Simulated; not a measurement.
# Optical spectrum of CuTe (model structure), level by level

Settings are changed, step by step, from a base run on CuTe (model structure). The structure is a model built here, which may or may not match a known phase.

Method: DFT, PBE, plane-wave PAW, default files, scalar-relativistic, independent-particle optical response without local fields.

### Step 1. The starting structure

The cell holds 4 atoms: 2 Te and 2 Cu. Cell: a = 4.017 Å, b = 4.017 Å, c = 30.213 Å, α = 90.0°, β = 90.0°, γ = 90.0°. All Se replaced by Te in a single layer of CuSe. Vacuum lies along c. The height across the vacuum is the one that the program set for its solve, not the one typed.

### Step 2. Relaxation

The structure was built or cut out here, so it is relaxed before any spectrum is computed.

This step: DFT, PBE, plane-wave PAW, default files, scalar-relativistic, relaxation.

input.yaml

```yaml
crystal:
  lattice:
    - [4.01723152, 0.0, 0.0]
    - [0.0, 4.01723152, 0.0]
    - [0.0, 0.0, 19.01288089]
  atoms:
    - { symbol: Te, position: [0.0, 0.0, 0.58432615] }
    - { symbol: Te, position: [0.5, 0.5, 0.41567385] }
    - { symbol: Cu, position: [0.5, 0.0, 0.5] }
    - { symbol: Cu, position: [0.0, 0.5, 0.5] }
  periodic: [true, true, false]
kpoints:
  mp_grid: { grid: [7, 7, 1] }
scf:
  occupations: { method: fermi_dirac, width: 0.05 }
hamiltonian:
  xc: pbe
  pseudopotentials: { kind: paw }
output:
  forces: true
  stress: true
relax:
  f_tol: 0.02
  max_steps: 50
  cell: {}
```

Run with:

```bash
dft run input.yaml --threads 4 --pin off --max-ram 8192MiB --backend cpu --events-out ev --progress --plain --runs-dir out
```

Numbers of over 12 decimals in the logs are rounded to 6 here.

What it wrote:

```text
[...]
F+E_penalty+E_count = -27210.44128490 eV   max|allowed force component| = 1.722e-3 eV/Å   (the final SCF, on the basis selected at the relaxed cell)
  cell:  # Å, volume = 431.7948 Å³
    - [3.780427, 0, 0.0]
    - [0, 3.780427, 0.0]
    - [0.0, 0.0, 30.213132]
  atoms:
    - { symbol: Te, position: [0, 0, 0.374564] }
    - { symbol: Te, position: [0.5, 0.5, 0.254728] }
    - { symbol: Cu, position: [0.5, 0, 0.314646] }
    - { symbol: Cu, position: [0, 0.5, 0.314646] }
[key lines of the parts left out:]
SCF converged after 9 iterations
Free energy (F): -27210.441285 eV
Fermi energy:    -4.797424 eV
P = ½ c Tr σ = 0.0033 N/m
```

Run time: 20 s. Hardware: 4 threads of Intel Xeon 6975P-C (Granite Rapids), shared host; peak memory 0.96 GiB; 74 s of CPU time.

With the open boundary the program solves in a cell lengthened to 30.2 Å along the normal; volumes below are of that cell.

Relaxation path:

```
step  energy less that of the first step (eV)  largest force component (eV/Å)  volume (Å³)
   1                                   0.0000                          0.8368       487.58
   2                                  -0.1581                          0.1299       468.27
   3                                  -0.2148                          0.2399       440.63
   4                                  -0.2259                          0.0287       430.80
   5                                  -0.2260                          0.0017       431.79
  6*                                  -0.2223                          0.0017       431.79
```

Relaxation steps marked * repeat the geometry before them on a plane-wave basis chosen anew for their cell, so energy and pressure can jump there.

Forces are held to the 16 operations that the run works with; a distortion that breaks them can't arise in this run.

```csv
cell as run,before,after,change
a (Å),4.017,3.780,-5.9 %
b (Å),4.017,3.780,-5.9 %
```

The atoms that moved most (Å, along periodic axes as changes of fractional coordinates times the final cell, across vacuum about the mean position):

```csv
atom,dx,dy,dz,length
Te1,0.000,0.000,0.207,0.207
Te2,0.000,0.000,-0.207,0.207
```

Final coordinates:

```cif
data_structure
_symmetry_space_group_name_H-M 'P 1'
_symmetry_Int_Tables_number 1
_cell_length_a 3.7804
_cell_length_b 3.7804
_cell_length_c 30.2131
_cell_angle_alpha 90.000
_cell_angle_beta 90.000
_cell_angle_gamma 90.000
_cell_volume 431.79
loop_
_atom_site_label
_atom_site_type_symbol
_atom_site_fract_x
_atom_site_fract_y
_atom_site_fract_z
_atom_site_occupancy
Te1 Te 0.00000 0.00000 0.37456 1
Te2 Te 0.50000 0.50000 0.25473 1
Cu3 Cu 0.50000 0.00000 0.31465 1
Cu4 Cu 0.00000 0.50000 0.31465 1
```

The relaxation ends with a largest force component of 0.0017 eV/Å.

### Step 3. Spectrum

With the density converged, the vertical transitions are summed over the zone.

This step: DFT, PBE, plane-wave PAW, default files, scalar-relativistic, independent-particle optical response without local fields.

input.yaml

```yaml
crystal:
  lattice:
    - [3.7804269231, 0.0, 0.0]
    - [0.0, 3.7804269231, 0.0]
    - [0.0, 0.0, 18.62]
  atoms:
    - { symbol: Te, position: [0.0, 0.0, 0.5972238827] }
    - { symbol: Te, position: [0.5, 0.5, 0.4027761173] }
    - { symbol: Cu, position: [0.5, 0.0, 0.5] }
    - { symbol: Cu, position: [0.0, 0.5, 0.5] }
kpoints:
  mp_grid: { grid: [9, 9, 1] }
scf:
  occupations: { method: fermi_dirac, width: 0.05 }
hamiltonian:
  xc: pbe
  pseudopotentials: { kind: paw }
output:
  optics:
    e_range: [0, 20]
    de: 0.05
    sigma: 0.1
    drude_damping: 0.05
    nscf_kmesh: { grid: [16, 16, 1] }
    bands: { spectra_wanted_up_to: 20 }
```

What it wrote:

```text
[...]
Crystal: 4 atoms, lattice volume = 266.110 Å³
Basis set: ecut = 420 eV, 5167 PW (Γ)
Bands: 42, of which v1, the nominal top of the filled ones, is band 35 counted from 1 (34 counted from 0)
[...]
k-points: 15 of 81
[...]
SCF 1 converged in 11 iterations: F = -27210.469959 eV  dr2 = 1.55e-12
[...]
SCF converged after 11 iterations
Free energy (F): -27210.469959 eV
[...]
Fermi energy:    0.247788 eV
[...]
(head of the table of spectra)
# intraband_term = drude
# n_periodic_directions = 2
# eps1_interband_at_0(xx yy zz xy xz yz) = 8.941795 8.941795 5.122273 0.000000 0.000000 0.000000
# eps1_interband_at_0_completed(xx yy zz) = 8.976817 8.976817 5.156797
# k_sum = mesh_cells
# eps2_relative_error = 0.0073
# drude_weight_relative_error = 0.0026
# eps1_interband_at_0_relative_error = 0.0152
# f_sum_interband_n_eff(xx yy zz) = 29.727652 29.727652 32.069180
# f_sum_interband_n_eff_momentum_only(xx yy zz) = 15.894641 15.894641 17.253195
# fermi_ev = 0.302857
# fermi_mp_grid = 16 16 1
# fermi_mp_shift = 0 0 0
# occupation_method = fermi_dirac
# smearing_width_ev = 5e-2
# drude_damping_ev = 5e-2
# drude_plasma_energy_squared_ev2(xx yy zz xy xz yz) = 11.422876 11.422876 0.000000 0.000000 0.000000 0.000000
# drude_plasma_energy_ev(xx yy zz) = 3.379775 3.379775 0.000000
# f_sum_intraband_n_eff(xx yy zz) = 2.204562 2.204562 0.000000
# f_sum_n_eff(xx yy zz) = 31.932214 31.932214 32.069180 of n_electrons = 70.000000
```

Run time: 66 s. Hardware: 4 threads; peak memory 1.8 GiB.

This step gave:

```
strongest absorbance peak                           : 4.933 eV
peak absorbance                                     : 17.78 %
bands summed                                        : 130
spectra valid up to                                 : 27.99 eV
program's estimate of the k-sum error in Im epsilon : 0.73 %
electrons in the f-sum                              : 31.93
```

The absorbance of the free sheet, E ∥ x or y has structure finer than the step of the table below, so its rows give means over 0.5 eV, whole bins alone (the curve runs from 0.3 to 20 eV). Peaks (eV: height): 4.50: 15.0, 4.95: 17.7, 7.20: 13.4.

The absorbance of the free sheet, E ∥ x or y by photon energy; means over each step:

```csv
photon energy (eV),"absorbance of the free sheet, E ∥ x or y (%)"
1.0,3.16
1.5,2.21
2.0,1.39
2.5,1.72
3.0,2.44
3.5,3.20
4.0,8.39
4.5,12.4
5.0,16.6
5.5,15.3
6.0,11.0
6.5,8.64
7.0,12.6
7.5,12.2
8.0,8.79
8.5,7.78
9.0,7.19
9.5,6.96
10.0,6.27
10.5,5.86
11.0,5.83
11.5,5.51
12.0,5.00
12.5,4.88
13.0,4.36
13.5,3.76
14.0,3.66
14.5,3.52
15.0,3.06
15.5,2.97
16.0,2.69
16.5,2.80
17.0,2.67
17.5,2.53
18.0,2.51
18.5,2.47
19.0,2.54
19.5,2.47
```

### Step 4. Spin-orbit coupling

Does spin-orbit coupling matter here? It needs spinor wave functions, so it costs several times more.

This step: DFT, PBE, plane-wave PAW, default files, with spin-orbit coupling, independent-particle optical response without local fields.

input.yaml, as its differences from that of step 3:

```diff
@@ -16,3 +16,6 @@
   xc: pbe
-  pseudopotentials: { kind: paw }
+  pseudopotentials: { kind: paw_fr }
+magnetization:
+  noncollinear: true
+  spin_orbit: true
 output:
```

What it wrote:

```text
[...]
Crystal: 4 atoms, lattice volume = 266.110 Å³
Basis set: ecut = 420 eV, 5167 PW (Γ)
Bands: 84, of which v1, the nominal top of the filled ones, is band 70 counted from 1 (69 counted from 0)
[...]
k-points: 15 of 81
[...]
SCF 1 converged in 12 iterations: F = -27216.646300 eV  dr2 = 4.08e-12
[...]
SCF converged after 12 iterations
Magnetization: |M| = 0.0000 μB,  M = (+0.0000, +0.0000, +0.0000) μB
[...]
Free energy (F): -27216.646300 eV
[...]
Fermi energy:    0.292039 eV
[...]
(head of the table of spectra)
# intraband_term = drude
# n_periodic_directions = 2
[...]
# eps1_interband_at_0_completed(xx yy zz) = 23.158131 23.158131 5.018297
# k_sum = mesh_cells
# eps2_relative_error = 0.0009
# drude_weight_relative_error = 0.0026
# eps1_interband_at_0_relative_error = 0.0128
# f_sum_interband_n_eff(xx yy zz) = 29.922523 29.922523 32.122415
# f_sum_interband_n_eff_momentum_only(xx yy zz) = 15.983746 15.983746 17.265056
# fermi_ev = 0.342651
# fermi_mp_grid = 16 16 1
# fermi_mp_shift = 0 0 0
# occupation_method = fermi_dirac
# smearing_width_ev = 5e-2
# drude_damping_ev = 5e-2
[...]
# drude_plasma_energy_ev(xx yy zz) = 3.271725 3.271725 0.000000
# f_sum_intraband_n_eff(xx yy zz) = 2.065858 2.065858 0.000000
# f_sum_n_eff(xx yy zz) = 31.988381 31.988381 32.122415 of n_electrons = 70.000000
```

The job ended after 16 min (4 threads; peak memory 6.1 GiB).

Numbers from this step:

```
strongest absorbance peak                           : 4.913 eV
peak absorbance                                     : 19.21 %
bands summed                                        : 261
spectra valid up to                                 : 28.22 eV
program's estimate of the k-sum error in Im epsilon : 0.09 %
electrons in the f-sum                              : 31.99
```

The absorbance of the free sheet has structure finer than the step of the table below, so its rows give means over 1 eV, whole bins alone (the curve runs from 0.3 to 20 eV). Peaks (eV: height): base run 4.5: 15.0, 5.0: 17.7, 7.2: 13.4; spin-orbit coupling 0.5: 6.93, 4.5: 14.6, 4.9: 19.2, 7.2: 13.3.

The runs together. Table of absorbance of the free sheet by photon energy; means over each step:

```csv
photon energy (eV),base run (%),spin-orbit coupling (%)
1,3.32,3.58
2,1.47,1.62
3,2.39,2.31
4,8.06,8.24
5,15.6,15.4
6,11.3,11.1
7,11.6,11.5
8,9.34,9.45
9,7.19,7.25
10,6.56,6.62
11,5.66,5.72
12,5.07,5.13
13,4.34,4.36
14,3.65,3.70
15,3.15,3.18
16,2.76,2.80
17,2.68,2.71
18,2.52,2.54
19,2.52,2.55
```

The strongest peak goes from 4.93 to 4.91 eV, at 15 times the base run's time.

### Step 5. Another setting tried

In this try the input is made faulty on purpose, to show what that does.

This step: DFT, PBE, plane-wave PAW, default files, scalar-relativistic, independent-particle optical response without local fields.

input.yaml, as its differences from that of step 4:

```diff
@@ -13,9 +13,7 @@
 scf:
-  occupations: { method: fermi_dirac, width: 0.05 }
+  occupations: { method: fixed }
+  max_iter: 75
 hamiltonian:
   xc: pbe
-  pseudopotentials: { kind: paw_fr }
-magnetization:
-  noncollinear: true
-  spin_orbit: true
+  pseudopotentials: { kind: paw }
 output:
```

What it wrote:

```text
Engine: dft, x86_64-unknown-linux-gnu
Pseudopotentials: kind: paw
Pseudopotential: Te, paw, valence charge 16, recommended cutoff 420 eV (normal), Te.paw
Pseudopotential: Cu, paw, valence charge 19, recommended cutoff 420 eV (normal), Cu.paw
Functional definition: PBE
  parameter kappa = 0.804
  parameter beta = 0.066725
  exchange = pbe_x(kappa = kappa, mu = beta*pi^2/3)
  correlation = pbe_c(beta = beta)
Crystal: 4 atoms, lattice volume = 266.110 Å³
Basis set: ecut = 420 eV, 5167 PW (Γ)
Bands: 42, of which v1, the nominal top of the filled ones, is band 35 counted from 1 (34 counted from 0)
Symmetry: 16 space group operations
Space group: P4/nmm (ITA 129), of the structure as read, at distance tolerance 6.4e-5 Å
k-points: 15 of 81
Non-local potential: Te, projectors of the file, l = 0: 2, l = 1: 2, l = 2: 2, l = 3: 2
Non-local potential: Cu, projectors of the file, l = 0: 3, l = 1: 2, l = 2: 3, l = 3: 1
PAW form: soft (Blöchl's): semilocal exchange-correlation on the pseudo side does not see the compensation charge
PAW one-centre angular grid: Te, 590 points (default); XC on 64 Gauss nodes
PAW one-centre angular grid: Cu, 590 points (default); XC on 64 Gauss nodes
Initial density: superposition of atomic densities (neutral atoms: chi_scale 0, normalization atom), corrected by the library's trained network
Initial wavefunctions: pseudopotential atomic-orbital guess
Functional: x = pbe(κ = 0.804, μ = 0.219515), c = pbe(β = 0.066725)
SCF iter   1: F=—  HF=-27209.800691 eV  |F-HF|=—  |Δ(HF+E_count)|=         —  Δρ=1.12e-2  dr2=4.61e-1  ethr=1.77e-3  ⟨swp⟩=5.5  Hψ=2295  notcnv=0  defer=66
preconditioner: auto → Resta (q_TF=auto, 2.184 Å⁻¹)  ε∞=3.5  [insulator: Δε(μ)=0.000 eV  Ē_g=8.386 eV  n_scr=48 (ndim 8)  ℏωp=13.3 eV  f_vac=0.631  ε∞_Penn≈3.5  vacuum switching on, ρ_ref=5.1e-3 e/Å³]
SCF iter   2: F=—  HF=-27209.835065 eV  |F-HF|=—  |Δ(HF+E_count)|=   3.44e-2  Δρ=1.61e-2  dr2=4.94e-1  ethr=6.59e-4  ⟨swp⟩=3.1  Hψ=1084  notcnv=0  defer=74
SCF iter   3: F=—  HF=-27209.743545 eV  |F-HF|=—  |Δ(HF+E_count)|=   9.15e-2  Δρ=2.90e-3  dr2=1.36e-2  ethr=6.59e-4  ⟨swp⟩=2.1  Hψ=841  notcnv=0  defer=67
SCF iter   4: F=—  HF=-27209.739715 eV  |F-HF|=—  |Δ(HF+E_count)|=   3.83e-3  Δρ=5.85e-4  dr2=7.97e-4  ethr=1.95e-5  ⟨swp⟩=2.7  Hψ=1030  notcnv=0  defer=75
SCF iter   5: F=—  HF=-27209.739733 eV  |F-HF|=—  |Δ(HF+E_count)|=   1.76e-5  Δρ=1.74e-4  dr2=1.10e-4  ethr=1.14e-6  ⟨swp⟩=2.6  Hψ=898  notcnv=0  defer=75
SCF iter   6: F=—  HF=-27209.739742 eV  |F-HF|=—  |Δ(HF+E_count)|=   9.53e-6  Δρ=1.75e-5  dr2=1.75e-6  ethr=1.57e-7  ⟨swp⟩=2.2  Hψ=839  notcnv=0  defer=73
SCF iter   7: F=—  HF=-27209.739564 eV  |F-HF|=—  |Δ(HF+E_count)|=   1.78e-4  Δρ=1.84e-5  dr2=7.62e-7  ethr=2.50e-9  ⟨swp⟩=2.8  Hψ=1147  notcnv=0  defer=70
[...]
WARN: a fill by count may have filled part of one level: at k-index 0 the highest filled band, 1.620657 eV, and the lowest empty band, 1.620657 eV, stand 2.220e-15 eV apart, within the solve's uncertainty, 3.162e-6 eV. If they are one level, whatever splits it, however little, can move the result. A smearing (`scf.occupations.method` with a `width`) well over the split that the run's distortions make, where the deck  [...]
SCF 1 converged in 12 iterations: F = -27209.739564 eV  dr2 = 6.39e-13
[...]
NSCF: frozen V_eff on 45 k-points
WARN: output.optics: the band pass at 132 bands failed: optics analysis refused: output.optics: at fractional k = (0.437500, -0.500000, 0.000000) (k-point 43, solve channel 0) the direct gap between bands 34 and 35 (all counted from 0) is 1.066e-14 eV. It must reach both output.optics.direct_gap_floor, 1.000e-3 eV, and the eigensolver's uncertainty on these two levels, 4.998e-7 eV. The gap is under the eigensolver's  [...]
NSCF: frozen V_eff on 45 k-points
WARN: output.optics: not made: optics analysis refused: output.optics: at fractional k = (0.125000, -0.500000, 0.000000) (k-point 23, solve channel 0) the direct gap between bands 34 and 35 (all counted from 0) is 2.220e-15 eV. It must reach both output.optics.direct_gap_floor, 1.000e-3 eV, and the eigensolver's uncertainty on these two levels, 1.098e-6 eV. The gap is under the eigensolver's uncertainty, and their su [...]
SCF converged after 12 iterations
Free energy (F): -27209.739564 eV
Harris-Foulkes:  -27209.739564 eV  (|F-HF|=1.09e-11)
Internal energy: -27209.739564 eV  (E = F + TS)
E sigma→0 (E₀):  -27209.739564 eV
Fermi energy:    1.620657 eV
--- Per-component energies (eV) ---
  E_band       = -2122.816964
  E_kinetic    = 959.370102
  E_local      = -67896.185375  (includes V_loc(G=0)·N_el)
  E_nonlocal   = 161.300581
  E_hartree    = 33378.190572
  E_xc         = -426.236881
  E_vxc        = -437.403265  (∫ρ·V_xc dr)
  E_paw        = -12652.040934  (= ΣΔE_a)
  E_vpaw       = -1666.280392  (= ΣTr[D̂ρ^β])
  E_aug_tail   = 0.000213  (compensation charges beyond the density's cutoff)
  E_ewald      = 19265.862157
  E_smearing   = -0.000000  (= −TS)
  E_closure    = -0.000000  (closes the sum)
  Σ components = -27209.739564   (vs F -27209.739564, Δ=0.00e0)
--- Band table (eV; the first three rows and the last of 15) ---
  k-point 0: bands = [... 31 lower, -0.8171, -0.2664, -0.2664, 1.6207, 1.6207, 3.5580, 4.7968, 4.8045, ... 3 higher]
  k-point 1: bands = [... 31 lower, -0.9017, -0.6752, -0.0703, 0.9228, 1.6422, 3.8345, 4.7573, 5.1496, ... 3 higher]
  k-point 2: bands = [... 31 lower, -1.7563, -0.4796, -0.0837, 0.3528, 1.6867, 4.1245, 4.2433, 5.3773, ... 3 higher]
  k-point 14: bands = [... 31 lower, -1.8311, -1.8304, -1.2869, -0.9567, -0.7654, 3.8616, 4.0343, 4.1062, ... 3 higher]
Error: optics analysis refused: output.optics: at fractional k = (0.125000, -0.500000, 0.000000) (k-point 23, solve channel 0) the direct gap between bands 34 and 35 (all counted from 0) is 2.220e-15 eV. It must reach both output.optics.direct_gap_floor, 1.000e-3 eV, and the eigensolver's uncertainty on these two levels, 1.098e-6 eV. The gap is under the eigensolver's uncertainty, and their sum is under the floor. If [...]
```

Elapsed: 18 s, on 4 threads; peak memory 1.3 GiB.

The run stopped after its SCF cycle had converged; no result of it is taken.

The program's message: “Error: optics analysis refused: output.optics: at fractional k = (0.125000, -0.500000, 0.000000) (k-point 23, solve channel 0) the direct gap between bands 34 and 35 (all counted from 0) is 2.220e-15 …”

The fault put into the input: fixed occupations whatever the gap (scf.occupations = {"method": "fixed"}).

The base run's input doesn't have this fault.

(Continued in part 2 of 2.)

[Logs are printed without paths, hosts, clocks, repeated set-up lines and the standing remarks that a program may print on its own settings, such as how far it seeks lower states.]

[Hosts, paths, dates, database ids (printed as entryN), source tags and the programs' standing remarks are cut or masked in the printed files.]
